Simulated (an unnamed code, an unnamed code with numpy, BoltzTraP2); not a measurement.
**Carriers in LiF (Griceite)**

How do electrons and holes move in LiF (Griceite)? Find the band edges, their curvature and the transport coefficients against doping.

Method: DFT LDA, scalar-relativistic, plane waves, PAW, in the unnamed code.

Report form: the programs' logs are mostly left out.

**1. The starting structure**

Symmetry: Fm-3m, No. 225, cubic system. The conventional cell has a = 4.028 Å, b = 4.028 Å, c = 4.028 Å, α = 90.00°, β = 90.00°, γ = 90.00°. Li has 6 F at 2.01 Å nearest. Nearest to F lie 6 Li at 2.01 Å. Farther neighbours and most contacts between anions are not listed.

**2. A first look on a coarse mesh**

A cheap first run: it tells metal from semiconductor and sets the mesh and the occupations of what follows.

Input file input.yaml:

```yaml
crystal:
  lattice:
    - [0.0, 2.014, 2.014]
    - [2.014, 0.0, 2.014]
    - [2.014, 2.014, 0.0]
  atoms:
    - { symbol: Li, position: [0.0, 0.0, 0.0] }
    - { symbol: F, position: [0.5, 0.5, 0.5] }
kpoints:
  mp_grid: { grid: [8, 8, 8] }
hamiltonian:
  xc: lda
scf:
  occupations: { method: gaussian, width: 0.05 }
output:
  forces: true
  stress: true
  eigenvalues: true
```

The run is started by

```console
$ dft run input.yaml --threads 4 --pin off --max-ram 9216MiB --backend cpu --events-out ev --progress --plain --runs-dir out
```

Wall time 0.69 s (4 threads of Arm Neoverse V2, shared host); peak memory 0.23 GiB; 0.94 s of CPU time.

This step gave:

| Property | Result |
| --- | --- |
| free energy | -998.6662 eV |
| pressure | -6.462 GPa |
| energy per atom | -499.3331 eV |
| volume per atom | 8.169 Å³ |
| VBM k | 0, 0, 0 |
| CBM k | 0, 0, 0 |
| gap on the ground-state mesh | 8.843 eV |
| direct gap on the ground-state mesh | 8.843 eV |

The cell starts stretched (-6.5 GPa), and the mesh shows a gap of 8.84 eV.

**3. The cell as tabulated**

The cell keeps its given size, so that the results do not carry the functional's error in volume. Symmetry or small forces leave the ions in place.

input.yaml, the sections that differ from step 2:

```yaml
kpoints:
  mp_grid: { grid: [10, 10, 10] }
scf:
  occupations: { method: gaussian, width: 0.02 }
output:
  forces: true
  stress: true
  eigenvalues: true
  populations: true
# crystal, hamiltonian: as in step 2
```

Run time: 0.29 s. Hardware: 4 threads; peak memory 0.25 GiB; 0.7 s of CPU time.

This step gave:

```yaml
free_energy: -998.6663 eV
pressure: -6.459 GPa
energy_per_atom: -499.3332 eV
```

At this level the gap is 8.84 eV on the k-mesh of the self-consistent run, which can miss the band edges.

**4. Bands over the whole zone**

A mesh of 24×24×24 points at fixed density shows where the extrema lie and feeds the interpolation.

input.yaml, the sections that differ from step 3:

```yaml
kpoints:
  mp_grid: { grid: [10, 10, 10] }
  band_path:
    path:
      - [[0.0, 0.0, 0.0], [0.5, 0.0, 0.5], [0.625, 0.25, 0.625]]
      - [[0.375, 0.375, 0.75], [0.0, 0.0, 0.0], [0.5, 0.5, 0.5], [0.5, 0.25, 0.75], [0.5, 0.0, 0.5]]
    npoints: 8
scf:
  occupations: { method: gaussian, width: 0.01 }
  n_extra_bands: 8
output:
  eigenvalues: true
  boltztrap: { nscf_kmesh: [24, 24, 24] }
checkpoint:
  read: start.run
  write: ck
  compress: false
  write_wavefunctions: false
  write_every: 100000
# crystal, hamiltonian: as in step 3
```

Elapsed: 0.86 s, on 4 threads; peak memory 0.27 GiB.

The electronic bands at the labelled points (eV, zero at the Fermi level of the run; v1 is the highest filled band, c1 the lowest empty one):

```tsv
point	v3	v2	v1	c1
Γ	-4.42	-4.42	-4.42	4.42
halfway	-5.89	-4.95	-4.95	6.71
X	-7.53	-5.45	-5.45	10.00
halfway	-7.39	-5.63	-5.38	10.01
U	-7.00	-6.03	-5.18	9.67
jump to K	-7.00	-6.03	-5.18	9.67
halfway	-5.96	-5.21	-4.50	6.36
Γ	-4.42	-4.42	-4.42	4.42
halfway	-5.82	-4.54	-4.54	5.63
L	-7.00	-4.65	-4.65	5.98
halfway	-6.81	-5.69	-4.91	7.72
W	-6.57	-6.57	-5.23	10.23
halfway	-7.26	-5.80	-5.34	10.03
X	-7.53	-5.45	-5.45	10.00
```

On this path the gap is nearly direct (within 0.01 eV), 8.84 eV, with the valence top between K and Γ and the conduction bottom at Γ.

**5. Locating the extrema**

An extremum need not lie on a mesh point. Small steps around each candidate give slope and curvature, and a Newton step moves towards the true extremum.

input.yaml, the sections that differ from step 4:

```yaml
kpoints:
  mp_grid: { grid: [10, 10, 10] }
output:
  eigenvalues: true
  eigenstates:
    kpoints:
      - [0.0, 0.083333333, -0.083333333]
      - [0.0, 0.101375529, -0.065291137]
      - [0.018042196, 0.083333333, -0.065291137]
      - [0.018042196, 0.101375529, -0.083333333]
      - [0.012757759, 0.096091092, -0.057817815]
      - [-0.012757759, 0.096091092, -0.083333333]
      - [0.012757759, 0.108848851, -0.070575574]
      - [-0.012757759, 0.083333333, -0.070575574]
      - [0.025515518, 0.096091092, -0.070575574]
      - [0.0, 0.070575574, -0.070575574]
      - [0.0, 0.065291137, -0.101375529]
      - [-0.018042196, 0.083333333, -0.101375529]
      - [-0.018042196, 0.065291137, -0.083333333]
      - [-0.012757759, 0.070575574, -0.108848851]
      - [0.012757759, 0.070575574, -0.083333333]
      - [-0.012757759, 0.057817815, -0.096091092]
      - [0.012757759, 0.083333333, -0.096091092]
      - [-0.025515518, 0.070575574, -0.096091092]
      - [0.0, 0.096091092, -0.096091092]
# crystal, hamiltonian, scf, checkpoint: as in step 4
```

Run time: 0.39 s. Hardware: 4 threads; peak memory 0.24 GiB.

**6. Locating the extrema**

input.yaml, the sections that differ from step 5:

```yaml
output:
  eigenvalues: true
  eigenstates:
    kpoints:
      - [0.0, 0.073710025, -0.073710025]
      - [0.0, 0.07972409, -0.06769596]
      - [0.006014065, 0.073710025, -0.06769596]
      - [0.006014065, 0.07972409, -0.073710025]
      - [0.004252586, 0.077962611, -0.065204852]
      - [-0.004252586, 0.077962611, -0.073710025]
      - [0.004252586, 0.082215198, -0.069457439]
      - [-0.004252586, 0.073710025, -0.069457439]
      - [0.008505173, 0.077962611, -0.069457439]
      - [0.0, 0.069457439, -0.069457439]
      - [0.0, 0.06769596, -0.07972409]
      - [-0.006014065, 0.073710025, -0.07972409]
      - [-0.006014065, 0.06769596, -0.073710025]
      - [-0.004252586, 0.069457439, -0.082215198]
      - [0.004252586, 0.069457439, -0.073710025]
      - [-0.004252586, 0.065204852, -0.077962611]
      - [0.004252586, 0.073710025, -0.077962611]
      - [-0.008505173, 0.069457439, -0.077962611]
      - [0.0, 0.077962611, -0.077962611]
# crystal, kpoints, hamiltonian, scf, checkpoint: as in step 5
```

Run time: 0.31 s. Hardware: 4 threads; peak memory 0.24 GiB; 0.73 s of CPU time.

**7. Curvature at the band edges**

Central differences along 13 directions give the curvature at each extremum. Two step lengths are used, which the caption names.

input.yaml, the sections that differ from step 6:

```yaml
output:
  eigenvalues: true
  eigenstates:
    kpoints:
      - [0.0, 0.0, 0.0]
      - [0.0, 0.002564304, 0.002564304]
      - [0.002564304, 0.0, 0.002564304]
      - [0.002564304, 0.002564304, 0.0]
      - [0.001813237, 0.001813237, 0.003626474]
      - [-0.001813237, 0.001813237, 0.0]
      - [0.001813237, 0.003626474, 0.001813237]
      - [-0.001813237, 0.0, 0.001813237]
      [... 98 more points cut here ...]
# crystal, kpoints, hamiltonian, scf, checkpoint: as in step 6
```

The job ended after 0.42 s (4 threads; peak memory 0.24 GiB; 1.1 s of CPU time).

This step gave:

| Item | Value |
| --- | --- |
| gap | 8.841 eV |
| least direct gap at the extrema | 8.843 eV |

Principal masses from central differences at 0.008 and 0.03 1/Å; none where several bands meet, where no mass tensor could be fitted or where the gap at the point is too small for a parabola. Band extrema:

```tsv
band	point	k1	k2	k3	valleys in the zone	degeneracy	E - E_VBM (eV)	direct gap there (eV)	m1 (m_e)	m2 (m_e)	m3 (m_e)	DOS mass of one valley (m_e)	conductivity mass (m_e)	non-parabolicity (1/eV)
conduction	Γ	0	0	0	1	1	8.841	8.843	0.9	0.9	0.9	0.9	0.9	-
valence	Γ-K 0.19	0	0.0705	-0.0705	12	1	0	9.221	-	-	-	-	-	-
```

Cartesian directions of the cell. Directional masses, by row:

```tsv
band	point	branch from the edge	offset from the edge (eV)	m along 100 (m_e)	m along 010 (m_e)	m along 001 (m_e)	m along 110 (m_e)	m along 101 (m_e)	m along 011 (m_e)	m along 111 (m_e)
conduction	Γ	1	0	0.899	0.899	0.899	0.9	0.9	0.9	0.9
valence	Γ-K 0.19	1	0	3.98	2.46	2.46	3.04	3.04	1.27	1.62
valence	Γ-K 0.19	2	0.1081	-	4.05	4.05	-	-	4.86	-
```

Band alignment, in eV, zero at the valence-band maximum:

```tsv
	energy (eV)
conduction Γ	8.84
valence Γ-K 0.19	0.00
valence Γ-K 0.19	-0.11
```

The refined gap is 8.841 eV, within a few meV of the value on the ground-state mesh.

**8. Boltzmann transport at constant relaxation time**

Boltzmann transport with one relaxation time: doping only moves the chemical potential, and τ drops out of the Seebeck and Hall coefficients.

This step: DFT LDA, scalar-relativistic, plane waves, PAW (unnamed code with numpy post-processing).

This step gave:

* hole density-of-states mass at 300 K: 20.2 m_e, all valleys
* electron density-of-states mass at 300 K: 0.905 m_e, all valleys; rough where light
* gap used: 8.841 eV

Rigid bands, constant relaxation time; rows that the mesh does not resolve are left out; x, y and z agree. Transport, by row, the first 40 of 48 rows:

```tsv
T (K)	doping (cm^-3, + holes)	mu - E_VBM (eV)	S x (uV/K)	sigma/tau x (1/(Ω m s))	kappa_e/tau x (W/(m K s))	S² sigma/tau x (W/(m K² s))	R_H, B along z (cm³/C)	Lorenz number (1e-8 V²/K²)	conductivity mass (m_e)	minority/majority carriers	mean S with tau ~ 1/DOS (uV/K)
300	-1.00e21	9.219	-28.6	2.74e19	1.98e14	2.24e10	-0.0062	2.41	1.03	3.10e-155	-15.7
300	-3.00e20	9.014	-59.9	8.82e18	6.07e13	3.17e10	-0.0208	2.3	0.959	2.80e-151	-37.8
300	-1.00e20	8.92	-114.8	3.02e18	1.89e13	3.99e10	-0.0623	2.08	0.932	3.20e-149	-83.8
300	-3.00e19	8.862	-199.6	9.08e17	5.30e12	3.62e10	-0.208	1.94	0.931	1.00e-147	-159.1
300	-1.00e19	8.826	-287.5	3.03e17	1.72e12	2.50e10	-0.626	1.89	0.93	1.20e-146	-242.2
300	-3.00e18	8.792	-388.6	9.09e16	5.11e11	1.37e10	-2.09	1.87	0.93	1.50e-145	-341.3
300	-1.00e18	8.762	-482.5	3.03e16	1.70e11	7.06e9	-6.27	1.87	0.93	1.40e-144	-434.6
300	-1.00e17	8.703	-680.6	3.03e15	1.70e10	1.40e9	-62.7	1.87	0.93	1.40e-142	-632.4
300	1.00e17	0.2593	1047	8.58e14	4.25e9	9.40e8	38.5	1.65	3.28	1.40e-142	1022
300	1.00e18	0.1998	848.3	8.58e15	4.25e10	6.17e9	3.85	1.65	3.28	1.40e-144	824.1
300	3.00e18	0.1714	753.6	2.57e16	1.28e11	1.46e10	1.28	1.65	3.28	1.60e-145	729.4
300	1.00e19	0.1402	649.9	8.58e16	4.25e11	3.62e10	0.385	1.65	3.28	1.40e-146	625.7
300	3.00e19	0.1117	555.3	2.57e17	1.28e12	7.93e10	0.128	1.65	3.29	1.60e-147	531.1
300	1.00e20	0.0802	451.7	8.57e17	4.26e12	1.75e11	0.0384	1.66	3.29	1.40e-148	427.7
300	3.00e20	0.0508	357.6	2.56e18	1.29e13	3.28e11	0.0128	1.67	3.3	1.50e-149	334
300	1.00e21	0.0161	256	8.47e18	4.38e13	5.55e11	0.0038	1.72	3.33	1.20e-150	233.3
600	-1.00e21	9.213	-56.2	2.72e19	3.76e14	8.58e10	-0.00619	2.3	1.04	2.20e-77	-32.1
600	-3.00e20	9.002	-111.8	8.69e18	1.10e14	1.09e11	-0.0208	2.11	0.972	4.30e-75	-77
600	-1.00e20	8.894	-186.4	2.96e18	3.46e13	1.03e11	-0.0623	1.95	0.951	1.10e-73	-145.4
600	-3.00e19	8.812	-282.3	8.95e17	1.00e13	7.13e10	-0.208	1.87	0.944	1.70e-72	-237.4
600	-1.00e19	8.75	-374.6	2.99e17	3.31e12	4.19e10	-0.624	1.84	0.943	1.70e-71	-328.2
600	-3.00e18	8.685	-477.5	8.97e16	9.88e11	2.05e10	-2.08	1.84	0.942	2.00e-70	-430.5
600	-1.00e18	8.628	-571.9	2.99e16	3.29e11	9.78e9	-6.24	1.83	0.942	1.80e-69	-524.8
600	-1.00e17	8.509	-770.3	2.99e15	3.29e10	1.77e9	-62.4	1.83	0.942	1.80e-67	-723
600	1.00e17	0.5626	1127	8.19e14	8.34e9	1.04e9	36	1.7	3.44	1.80e-67	-
600	1.00e18	0.4435	928.6	8.19e15	8.34e10	7.06e9	3.6	1.7	3.44	1.80e-69	897.7
600	3.00e18	0.3867	833.9	2.46e16	2.50e11	1.71e10	1.2	1.7	3.44	2.00e-70	803
600	1.00e19	0.3244	730.1	8.19e16	8.34e11	4.36e10	0.36	1.7	3.44	1.80e-71	699.3
600	3.00e19	0.2675	635.5	2.46e17	2.50e12	9.92e10	0.12	1.7	3.44	2.00e-72	604.6
600	1.00e20	0.205	531.8	8.18e17	8.35e12	2.31e11	0.036	1.7	3.44	1.80e-73	501
600	3.00e20	0.1473	437.4	2.45e18	2.51e13	4.69e11	0.012	1.71	3.45	2.00e-74	406.6
600	1.00e21	0.0822	334.7	8.16e18	8.43e13	9.13e11	0.00358	1.72	3.45	1.70e-75	303.8
900	-1.00e21	9.202	-82.1	2.69e19	5.33e14	1.82e11	-0.00619	2.2	1.05	2.60e-51	-49.2
900	-3.00e20	8.979	-152.3	8.54e18	1.54e14	1.98e11	-0.0207	2.01	0.99	1.60e-49	-110.7
900	-1.00e20	8.852	-234.6	2.90e18	4.96e13	1.60e11	-0.0623	1.9	0.971	2.40e-48	-188.9
900	-3.00e19	8.743	-333.8	8.76e17	1.46e13	9.76e10	-0.208	1.85	0.965	3.30e-47	-285.9
900	-1.00e19	8.653	-427.1	2.93e17	4.84e12	5.34e10	-0.624	1.84	0.963	3.10e-46	-378.6
900	-3.00e18	8.558	-530.4	8.78e16	1.45e12	2.47e10	-2.08	1.83	0.962	3.60e-45	-481.6
900	-1.00e18	8.472	-624.9	2.93e16	4.83e11	1.14e10	-6.24	1.83	0.962	3.20e-44	-576
900	-1.00e17	8.294	-823.2	2.93e15	4.82e10	1.98e9	-62.4	1.83	0.962	3.20e-42	-774.4
```

Mean of the diagonal. The Seebeck coefficient by p-type doping:

```tsv
p-type doping (cm^-3)	300 K (μV/K)	600 K (μV/K)	900 K (μV/K)
1.0e17	1047	1127	1172
1.0e18	848	929	974
3.0e18	754	834	879
1.0e19	650	730	775
3.0e19	555	636	680
1.0e20	452	532	577
3.0e20	358	437	482
1.0e21	256	335	379
```

Table of density of states by energy, zero at the valence-band maximum; read off at these points:

```tsv
energy (eV)	density of states (states/eV/cell)
-1.50	1.50
-1.00	1.96
-0.50	3.49
-0.26	3.72
0.00	0.715
0.50	0
1.00	0
1.50	0
2.00	0
2.50	0
3.00	0
3.50	0
4.00	0
4.50	0
5.00	0
5.50	0
6.00	0
6.50	0
7.00	0
7.50	0
8.00	0
8.50	0
9.00	0.0405
9.50	0.106
10.00	0.183
```

Settings: bands on 24×24×24 points, 2526 star functions (5 a point), sums on 120×120×120; no shift of the gap.

The thermal density-of-states mass of electrons, 0.91 mₑ, agrees with 0.9 mₑ from the curvature and the valley count.

**9. BoltzTraP2**

BoltzTraP2 reads the same dense bands, as an independent check.

This step: DFT LDA, scalar-relativistic, plane waves, PAW; rigid bands, constant relaxation time (BoltzTraP2 26.3.1).

The run is started by

```console
$ btp2 -vv -n 4 interpolate -m 5 -e -0.23 -E 0.23 boltztrap.boltztrap
$ btp2 -vv -n 4 integrate interpolation.bt2 250:800:250
```

The job ended after 7 s (4 threads; peak memory 0.55 GiB).

Resolved: 1.6 or more steps of the interpolation mesh to the thermal or Fermi wavevector, and some 400 points in the thermal shell; interpolated between the rows of .condtens and .halltens to the stated doping; x, y and z agree. Transport, by row:

```tsv
T (K)	doping (cm^-3, + holes)	mu - E_VBM (eV)	S x (uV/K)	sigma/tau x (1/(Ω m s))	kappa_e/tau x (W/(m K s))	R_H xyz, B along z (cm³/C)	resolved by the mesh
250	-1.00e21	9.219	-22.6	2.73e19	1.64e14	-0.00622	yes
250	-3.00e20	9.016	-52.1	8.67e18	5.20e13	-0.0212	yes
250	-1.00e20	8.923	-98.9	3.12e18	1.59e13	-0.0606	no
250	-3.00e19	8.869	-183.1	9.17e17	4.51e12	-0.207	no
250	-1.00e19	8.836	-268.1	3.01e17	1.48e12	-0.63	yes
250	-1.00e18	8.783	-461	3.00e16	1.47e11	-6.34	yes
250	1.00e18	0.1617	827.6	8.71e15	3.52e10	3.89	yes
250	1.00e19	0.112	629.5	8.71e16	3.57e11	0.388	yes
250	3.00e19	0.0883	534.9	2.61e17	1.07e12	0.129	yes
250	1.00e20	0.0619	431.5	8.69e17	3.59e12	0.0387	yes
250	3.00e20	0.0372	337.6	2.60e18	1.08e13	0.0128	yes
250	1.00e21	0.0074	236.6	8.57e18	3.70e13	0.0038	yes
500	-1.00e21	9.215	-45.8	2.72e19	3.20e14	-0.00623	yes
500	-3.00e20	9.007	-96.3	8.71e18	9.49e13	-0.0208	yes
500	-1.00e20	8.905	-165.3	3.01e18	2.95e13	-0.0618	yes
500	-3.00e19	8.832	-260.2	9.09e17	8.40e12	-0.206	yes
500	-1.00e19	8.779	-352.2	3.03e17	2.76e12	-0.62	yes
500	-1.00e18	8.677	-549.3	3.03e16	2.73e11	-6.2	yes
500	1.00e18	0.3596	906.7	8.29e15	6.92e10	3.66	yes
500	1.00e19	0.2603	708.8	8.29e16	7.06e11	0.366	yes
500	3.00e19	0.2129	614.2	2.49e17	2.12e12	0.122	yes
500	1.00e20	0.1607	510.6	8.29e17	7.09e12	0.0366	yes
500	3.00e20	0.1125	416.2	2.48e18	2.14e13	0.0122	yes
500	1.00e21	0.0575	313.7	8.25e18	7.20e13	0.00364	yes
750	-1.00e21	9.208	-69	2.70e19	4.58e14	-0.00621	yes
750	-3.00e20	8.992	-133.3	8.62e18	1.32e14	-0.0208	yes
750	-1.00e20	8.875	-212.2	2.94e18	4.22e13	-0.0621	yes
750	-3.00e19	8.78	-310.3	8.90e17	1.23e13	-0.207	yes
750	-1.00e19	8.704	-403.3	2.97e17	4.07e12	-0.621	yes
750	-1.00e18	8.553	-601	2.98e16	4.04e11	-6.21	yes
750	1.00e18	0.5727	953.5	8.06e15	9.66e10	3.53	yes
750	1.00e19	0.4238	755.6	8.06e16	9.85e11	0.352	yes
750	3.00e19	0.3527	660.9	2.42e17	2.96e12	0.117	yes
750	1.00e20	0.2747	557.3	8.06e17	9.88e12	0.0352	yes
750	3.00e20	0.2029	462.8	2.42e18	2.97e13	0.0117	yes
750	1.00e21	0.1224	359.8	8.04e18	9.95e13	0.00351	yes
```

**10. Results**

```json
{
  "gap": "8.841 eV, indirect",
  "valence-band maximum": "Γ–K at 0.19",
  "conduction-band minimum": "Γ",
  "electron masses (mₑ)": "0.9, 0.9, 0.9",
  "hole valleys": "12",
  "hole masses along [100], from the top branch down (mₑ)": "3.98",
  "hole masses along [111], from the top branch down (mₑ)": "1.62",
  "Seebeck coefficient at 300 K, n-type 1e19 cm⁻³ (x, y, z)": "-288, -288, -288 µV/K",
  "Seebeck coefficient at 300 K, p-type 1e19 cm⁻³ (x, y, z)": "650, 650, 650 µV/K"
}
```

What this shows: LiF (Griceite) has an indirect gap of 8.84 eV at this level, from Γ–K at 0.19 to Γ, with conductivity masses of 0.9 mₑ (from the curvature) for electrons and 3.3 mₑ (thermal average) for holes. The conduction valley is nearly isotropic. At 1e20 cm⁻³ and 300 K the power factor over τ is larger for holes, by a factor of 4.4; equal relaxation times are assumed, which favours heavy bands. Between 1e17 and 1e18 cm⁻³ the Seebeck coefficient of holes falls by 198 µV/K, the (k/e) ln 10 = 198 µV/K a decade of a non-degenerate gas. Holes in wide-gap halides tend to trap themselves and hop, and such crystals are hard to dope, so the p-type rows are formal. Semilocal functionals usually give gaps that are too small, and light masses that are too light along with them. The cell is held at the given size, where this functional leaves a pressure of -6.5 GPa; gaps, masses and elastic constants belong to that cell. Heavy hole masses rest on level differences of a few meV, which the changing plane-wave count disturbs at this cutoff; they can be off by a quarter.

[Launcher and loader lines and one remark on files are left out of these logs.]

[Logs are printed without paths, hosts, clocks, repeated set-up lines and the standing remarks that a program may print on its own settings, such as how far it seeks lower states.]

[Hosts, paths, dates, database ids (printed as entryN), source tags and the programs' standing remarks are cut or masked in the printed files.]
